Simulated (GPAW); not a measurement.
**BaZrO3: optical spectrum from first principles**

Wanted: where BaZrO3 starts to absorb, how strongly, and its refractive index.

Method: DFT, LDA, plane-wave PAW (GPAW data sets), scalar-relativistic, RPA, optical limit, in GPAW 26.7.0.

### 1. The starting structure

It takes space group Pm-3m (No. 221, cubic). Conventional cell: a = 4.191 Å, b = 4.191 Å, c = 4.191 Å, α = 90.00°, β = 90.00°, γ = 90.00°. Ba has 12 O at 2.96 Å nearest. Nearest to Zr lie 6 O at 2.10 Å. O has 2 Zr at 2.10 Å and 4 Ba at 2.96 Å nearest. Farther neighbours and most contacts between anions are not listed.

### 2. Ground state

First the ground state: is it a metal or has it a gap?

This step: DFT, LDA, plane-wave PAW (GPAW data sets), scalar-relativistic, ground state (GPAW 26.7.0).

gs.py

```python
from ase import Atoms
from ase.dft.bandgap import bandgap
from gpaw import GPAW, PW, FermiDirac

atoms = Atoms(['Ba', 'Zr', 'O', 'O', 'O'],
              cell=[[4.191340000000, 0.000000000000, 0.000000000000],
                    [0.000000000000, 4.191340000000, 0.000000000000],
                    [0.000000000000, 0.000000000000, 4.191340000000]],
              scaled_positions=[[0.000000000000, 0.000000000000, 0.000000000000],
                                [0.500000000000, 0.500000000000, 0.500000000000],
                                [0.500000000000, 0.500000000000, 0.000000000000],
                                [0.500000000000, 0.000000000000, 0.500000000000],
                                [0.000000000000, 0.500000000000, 0.500000000000]],
              pbc=[True, True, True])
atoms.calc = GPAW(mode=PW(400), xc='LDA', kpts={'size': (5, 5, 5), 'gamma': True},
                  occupations=FermiDirac(0.05), maxiter=150, txt='gs.txt')
print('energy (eV)', atoms.get_potential_energy())
print('Fermi level (eV)', atoms.calc.get_fermi_level())
print('valence electrons', atoms.calc.get_number_of_electrons())
print('gap (eV)', bandgap(atoms.calc, output=None)[0])
print('direct gap (eV)', bandgap(atoms.calc, direct=True, output=None)[0])
atoms.calc.write('gs.gpw')
```

Command:

```bash
OMP_NUM_THREADS=1 python gs.py
```

Numbers of over 12 decimals in the logs are rounded to 6 here.

The program printed:

```text
__  _  _
 | _ |_)|_||  |
 |__||  | ||/\| - 26.7.0

Versions:
  Python: 3.12.14
  ASE:    3.29.0
  Numpy:  2.5.5
  Scipy:  1.18.1
  Libxc:  7.0.0

Input parameters:
  mode=PW(ecut=400.0),
  kpts=MonkhorstPack(size=(5, 5, 5), gamma=True),
  maxiter=150,
  occupations=Occupations(name='fermi-dirac', width=0.05, fixmagmom=False),
  xc=XC(name='LDA')

Diagonalizing LCAO Hamiltonian
Converting LCAO to pw mode
    .---------.
   /|         |
  / |         |
 *  |         |
 | O|  Zr     |
 |  .---------.
 | /  OO     /
 |/         /
 Ba--------*

Atoms  # Å, Bohr magnetons
|   | symbol |        x |        y |        z |    initial magnetic moments |
| 0 |     Ba | 0.000000 | 0.000000 | 0.000000 | ( 0.0000,  0.0000,  0.0000) |
| 1 |     Zr | 2.095670 | 2.095670 | 2.095670 | ( 0.0000,  0.0000,  0.0000) |
| 2 |      O | 2.095670 | 2.095670 | 0.000000 | ( 0.0000,  0.0000,  0.0000) |
| 3 |      O | 2.095670 | 0.000000 | 2.095670 | ( 0.0000,  0.0000,  0.0000) |
| 4 |      O | 0.000000 | 2.095670 | 2.095670 | ( 0.0000,  0.0000,  0.0000) |

Unit cell  # Å
| periodic |        x |        y |        z |  lengths |    angles |
|      yes | 4.191340 | 0.000000 | 0.000000 | 4.191340 | 90.000000 |
|      yes | 0.000000 | 4.191340 | 0.000000 | 4.191340 | 90.000000 |
|      yes | 0.000000 | 0.000000 | 4.191340 | 4.191340 | 90.000000 |

Number of symmetries: 48
Symmetry operations  # r_c * U_cc + t_c -> r_c
|    | kind |            matrix            |
|  0 |  E   |  1, 0, 0,  0, 1, 0,  0, 0, 1 |
|  1 |  σ   |  1, 0, 0,  0, 1, 0,  0, 0,-1 |
|  2 |  σ   |  1, 0, 0,  0, 0, 1,  0, 1, 0 |
|  3 |  C4  |  1, 0, 0,  0, 0, 1,  0,-1, 0 |
|  4 |  C4  |  1, 0, 0,  0, 0,-1,  0, 1, 0 |
|  5 |  σ   |  1, 0, 0,  0, 0,-1,  0,-1, 0 |
|  6 |  σ   |  1, 0, 0,  0,-1, 0,  0, 0, 1 |
|  7 |  C2  |  1, 0, 0,  0,-1, 0,  0, 0,-1 |
|  8 |  σ   |  0, 1, 0,  1, 0, 0,  0, 0, 1 |
|  9 |  C2  |  0, 1, 0,  1, 0, 0,  0, 0,-1 |
| 10 |  C3  |  0, 1, 0,  0, 0, 1,  1, 0, 0 |
| 11 |  S6  |  0, 1, 0,  0, 0, 1, -1, 0, 0 |
| 12 |  S6  |  0, 1, 0,  0, 0,-1,  1, 0, 0 |
| 13 |  C3  |  0, 1, 0,  0, 0,-1, -1, 0, 0 |
| 14 |  C4  |  0, 1, 0, -1, 0, 0,  0, 0, 1 |
| 15 |  S4  |  0, 1, 0, -1, 0, 0,  0, 0,-1 |
| 16 |  C3  |  0, 0, 1,  1, 0, 0,  0, 1, 0 |
| 17 |  S6  |  0, 0, 1,  1, 0, 0,  0,-1, 0 |
| 18 |  σ   |  0, 0, 1,  0, 1, 0,  1, 0, 0 |
| 19 |  C4  |  0, 0, 1,  0, 1, 0, -1, 0, 0 |
| 20 |  C2  |  0, 0, 1,  0,-1, 0,  1, 0, 0 |
| 21 |  S4  |  0, 0, 1,  0,-1, 0, -1, 0, 0 |
| 22 |  S6  |  0, 0, 1, -1, 0, 0,  0, 1, 0 |
| 23 |  C3  |  0, 0, 1, -1, 0, 0,  0,-1, 0 |
| 24 |  S6  |  0, 0,-1,  1, 0, 0,  0, 1, 0 |
| 25 |  C3  |  0, 0,-1,  1, 0, 0,  0,-1, 0 |
| 26 |  C4  |  0, 0,-1,  0, 1, 0,  1, 0, 0 |
| 27 |  σ   |  0, 0,-1,  0, 1, 0, -1, 0, 0 |
| 28 |  S4  |  0, 0,-1,  0,-1, 0,  1, 0, 0 |
| 29 |  C2  |  0, 0,-1,  0,-1, 0, -1, 0, 0 |
| 30 |  C3  |  0, 0,-1, -1, 0, 0,  0, 1, 0 |
| 31 |  S6  |  0, 0,-1, -1, 0, 0,  0,-1, 0 |
| 32 |  C4  |  0,-1, 0,  1, 0, 0,  0, 0, 1 |
| 33 |  S4  |  0,-1, 0,  1, 0, 0,  0, 0,-1 |
| 34 |  S6  |  0,-1, 0,  0, 0, 1,  1, 0, 0 |
| 35 |  C3  |  0,-1, 0,  0, 0, 1, -1, 0, 0 |
| 36 |  C3  |  0,-1, 0,  0, 0,-1,  1, 0, 0 |
| 37 |  S6  |  0,-1, 0,  0, 0,-1, -1, 0, 0 |
| 38 |  σ   |  0,-1, 0, -1, 0, 0,  0, 0, 1 |
| 39 |  C2  |  0,-1, 0, -1, 0, 0,  0, 0,-1 |
| 40 |  σ   | -1, 0, 0,  0, 1, 0,  0, 0, 1 |
| 41 |  C2  | -1, 0, 0,  0, 1, 0,  0, 0,-1 |
| 42 |  C2  | -1, 0, 0,  0, 0, 1,  0, 1, 0 |
| 43 |  S4  | -1, 0, 0,  0, 0, 1,  0,-1, 0 |
| 44 |  S4  | -1, 0, 0,  0, 0,-1,  0, 1, 0 |
| 45 |  C2  | -1, 0, 0,  0, 0,-1,  0,-1, 0 |
| 46 |  C2  | -1, 0, 0,  0,-1, 0,  0, 0, 1 |
| 47 |  i   | -1, 0, 0,  0,-1, 0,  0, 0,-1 |

BZ-sampling:
  Number of BZ points: 125
  Number of IBZ points: 10

  Monkhorst-Pack size: [5, 5, 5]
  Monkhorst-Pack shift: [0, 0, 0]

K-points  # in reciprocal-cell coordinates
|   |                                coordinates |     weight |
| 0 | (  0.00000000,   0.00000000,   0.00000000) | 0.00800000 |
| 1 | (  0.20000000,   0.00000000,   0.00000000) | 0.04800000 |
| 2 | (  0.20000000,   0.20000000,   0.00000000) | 0.09600000 |
| 3 | (  0.20000000,   0.20000000,   0.20000000) | 0.06400000 |
| 4 | (  0.40000000,   0.00000000,   0.00000000) | 0.04800000 |
| 5 | (  0.40000000,   0.20000000,   0.00000000) | 0.19200000 |
| 6 | (  0.40000000,   0.20000000,   0.20000000) | 0.19200000 |
| 7 | (  0.40000000,   0.40000000,   0.00000000) | 0.09600000 |
| 8 | (  0.40000000,   0.40000000,   0.20000000) | 0.19200000 |
| 9 | (  0.40000000,   0.40000000,   0.40000000) | 0.06400000 |

Plane wave coefficients: 1357
Cutoff: 400.0 eV

Spin-components: 1 (collinear spins)
Bands:           28
Projectors:      27
Spin-degeneracy: 2
Datatype:        complex128

Parallelization:
  kpt:    1
  domain: 1
  band:   1

Density:
  Valence electrons: 40.0
  Components: 1
  Grid points: [20 20 20]
  Charge: 0.0  # |e|

Potential:
  Grid points: [20 20 20]

species:
  Ba:
    name:    Barium
    id:
    Z:       56.0
    valence: 10
    core:    46
    charge:  0.0  # [|e|]
    compensation charges:
      type: gauss
      rc: 0.37  # [Å]
      lmax: 2
    cutoffs:
      filter: 2.06  # [Å]
      core: 2.33  # [Å]
    projectors
    | kind |    occ | energy [eV] | rcut [Å] |
    |   5s |  2.000 |     -33.774 |    1.164 |
    |   6s |  2.000 |      -3.346 |    1.164 |
    |   5p |  6.000 |     -18.813 |    1.164 |
    |    p |        |       0.000 |    1.164 |
    |    d |        |       0.000 |    1.164 |
    |    d |        |      27.211 |    1.164 |

    Using partial waves for Ba as LCAO basis

  Zr:
    name:    Zirconium
    id:
    Z:       40.0
    valence: 12
    core:    28
    charge:  0.0  # [|e|]
    compensation charges:
      type: gauss
      rc: 0.40  # [Å]
      lmax: 2
    cutoffs:
      filter: 2.39  # [Å]
      core: 1.59  # [Å]
    projectors
    | kind |    occ | energy [eV] | rcut [Å] |
    |   4s |  2.000 |     -54.491 |    1.323 |
    |   5s |  2.000 |      -4.587 |    1.323 |
    |   4p |  6.000 |     -32.510 |    1.334 |
    |   5p |  0.000 |      -1.548 |    1.334 |
    |   4d |  2.000 |      -3.736 |    1.244 |
    |    d |        |      23.475 |    1.244 |

    Using partial waves for Zr as LCAO basis

  O:
    name:    Oxygen
    id:
    Z:       8.0
    valence: 6
    core:    2
    charge:  0.0  # [|e|]
    compensation charges:
      type: gauss
      rc: 0.21  # [Å]
      lmax: 2
    cutoffs:
      filter: 1.17  # [Å]
      core: 0.83  # [Å]
    projectors
    | kind |    occ | energy [eV] | rcut [Å] |
    |   2s |  2.000 |     -23.752 |    0.688 |
    |   2p |  4.000 |      -9.195 |    0.598 |
    |    s |        |       3.459 |    0.688 |
    |    p |        |      18.016 |    0.598 |
    |    d |        |       0.000 |    0.619 |

    Using partial waves for O as LCAO basis

Reference energy: -324978.060453  # eV

eigensolver:
  PPCG
  Converge bands: occupied
  niter=2

density mixing:
  MSR1-Mixer
  Pratt-step length: 0.05
  Maximum mixing coefficient: 0.75
  Old densities: 10
  SVD Regularization: 0.005
  Good broyden scale: 1.0
  Trust region scale: 1.0
  Backstep threshold: 4.0
  History deletion threshold: 6.0
  Fourier metric: weight=20.0, sigma=0.015

occupation numbers:
  Fermi-Dirac:
    width: 0.0500  # eV

poisson solver:
  ecut: 3200.0  # eV

xc functional:
  name: None

convergence criteria:
- Maximum [total energy] change in last 3 cyles: 0.0005 eV / valence electron
- Maximum integral of absolute [dens]ity change: 0.0001 electrons / valence electron
- Maximum integral of absolute [eigenst]ate change: 4e-08 eV^2 / valence electron
maximum number of iterations: 150

SCF iterations
|iter     |      energy | eigst |  dens |
|iter:   1||  -43.287493 | -0.02 |       |
|iter:   2||  -42.334073 | -1.51 | -0.92 |
|iter:   3||  -39.857503 | -0.48 | -0.98 |
|iter:   4||  -39.777610 | -1.97 | -1.49 |
|iter:   5||  -39.751128 | -2.96 | -1.75 |
|iter:   6||  -39.751046 | -4.39 | -2.69 |
|iter:   7||  -39.751060c| -5.56 | -3.22 |
|iter:   8||  -39.751062c| -6.89 | -3.75 |
|iter:   9||  -39.751062c| -7.58c| -4.55c|

Converged in 9 steps
SCF loop duration: 4.897 s (0.544 s/step)
Energy contributions relative to reference atoms: (reference = -324978.060453)

Energy contributions:
  Kinetic:           7.147080
  Coulomb:          -6.382199
  Zero:             -0.421672
  External:          0.000000
  Xc:              -40.094270
  Entropy:          -0.000000
  Spinorbit:         0.000000
  ----------------------------
  Free energy:     -39.751062
  Extrapolated:    -39.751062

dipole moment: (-37.131405, -37.131405, -37.131405)  # |e|*Ang

Fermi level: 7.877
Eigenvalues  # (at kpt = [0.000, 0.000, 0.000])
| band index |      eig [eV] | occ [0-2] |
|          0 |       -39.945 |     2.000 |
|        ... |               |           |
|         12 |         5.358 |     2.000 |
|         13 |         5.358 |     2.000 |
|         14 |         5.868 |     2.000 |
|         15 |         5.868 |     2.000 |
|         16 |         5.868 |     2.000 |
|         17 |         6.657 |     2.000 |
|         18 |         6.657 |     2.000 |
|         19 |         6.657 |     2.000 |
|         20 |         9.945 |     0.000 |
|         21 |         9.945 |     0.000 |
|         22 |         9.945 |     0.000 |
|         23 |        11.399 |     0.000 |
|         24 |        11.399 |     0.000 |
|         25 |        12.497 |     0.000 |
|         26 |        14.313 |     0.000 |
|         27 |        14.313 |     0.000 |

Gap: 3.175 eV
Transition (v -> c):
  (s=0, k=9, n=19, [0.40, 0.40, 0.40]) -> (s=0, k=0, n=20, [0.00, 0.00, 0.00])
Direct/indirect transitions are different
Direct gap: 3.288 eV
Transition at: (s=0, k=0, n=19, [0.00, 0.00, 0.00])

--- standard output ---
energy (eV) -39.751062
Fermi level (eV) 7.876806
valence electrons 40.0
gap (eV) 3.175129
direct gap (eV) 3.287723
```

Elapsed: 6.8 s, on 1 thread of Arm Neoverse V1, shared host; peak memory 0.15 GiB.

Numbers from this step:

* energy: -39.75 eV
* Fermi energy: 7.877 eV
* gap on the k-mesh: 3.175 eV
* direct gap on the mesh: 3.288 eV
* electrons: 40

There is a gap, 3.18 eV on this mesh (points off the mesh can give less), so no carriers' term is needed.

### 3. Bands for the response

The response needs many more empty bands than the density does.

This step: DFT, LDA, plane-wave PAW (GPAW data sets), scalar-relativistic, bands at fixed density (GPAW 26.7.0).

nscf.py

```python
from ase.dft.bandgap import bandgap
from gpaw import GPAW, FermiDirac

calc = GPAW('gs.gpw').fixed_density(kpts={'size': (8, 8, 8), 'gamma': True}, nbands=52, convergence={'bands': 46},
                                    occupations=FermiDirac(0.001), txt='nscf.txt')
print('gap (eV)', bandgap(calc, output=None)[0])
print('direct gap (eV)', bandgap(calc, direct=True, output=None)[0])
print('top band over the Fermi level (eV)', min(calc.get_eigenvalues(kpt=k)[45] for k in range(len(calc.get_ibz_k_points()))) - calc.get_fermi_level())
calc.write('full.gpw', mode='all')
```

Command:

```bash
OMP_NUM_THREADS=1 python nscf.py
```

The program printed:

```text
Diagonalizing LCAO Hamiltonian
Converting LCAO to pw mode
convergence criteria:
- Maximum integral of absolute [eigenst]ate change: 4e-08 eV^2 / valence electron
maximum number of iterations: 150

SCF iterations
|iter     |      energy | eigst |  dens |
|iter:   1||             | +2.98 |       |
|iter:   2||             | +1.89 |       |
|iter:   3||             | +0.95 |       |
|iter:   4||             | -0.20 |       |
|iter:   5||             | -1.14 |       |
|iter:   6||             | -2.29 |       |
|iter:   7||             | -3.25 |       |
|iter:   8||             | -4.31 |       |
|iter:   9||             | -5.16 |       |
|iter:  10||             | -6.08 |       |
|iter:  11||             | -6.76 |       |
|iter:  12||             | -7.40 |       |
|iter:  13||             | -7.90c|       |
SCF steps: 13
  __  _  _
 | _ |_)|_||  |
 |__||  | ||/\| - 26.7.0

Versions:
  Python: 3.12.14
  ASE:    3.29.0
  Numpy:  2.5.5
  Scipy:  1.18.1
  Libxc:  7.0.0

Input parameters:
  mode=PW(ecut=400.0),
  convergence={'bands': 46},
  gpts=array([20, 20, 20]),
  kpts=MonkhorstPack(size=(8, 8, 8), gamma=True),
  maxiter=150,
  nbands=52,
  occupations=Occupations(name='fermi-dirac', width=0.001, fixmagmom=False),
  parallel={},
  xc=XC(name='LDA')

--- standard output ---
gap (eV) 3.044983
direct gap (eV) 3.287723
top band over the Fermi level (eV) 20.897396
```

Run time: 42 s. Hardware: 1 thread; peak memory 0.2 GiB.

This step gave:

| Property | Result |
| --- | --- |
| gap on the k-mesh | 3.045 eV |

(Continued in part 2 of 2.)

[Machine, clock and banner lines and Python warnings are left out of the logs.]

[Logs are printed without paths, hosts, clocks, repeated set-up lines and the standing remarks that a program may print on its own settings, such as how far it seeks lower states.]

[Hosts, paths, dates, database ids (printed as entryN), source tags and the programs' standing remarks are cut or masked in the printed files.]
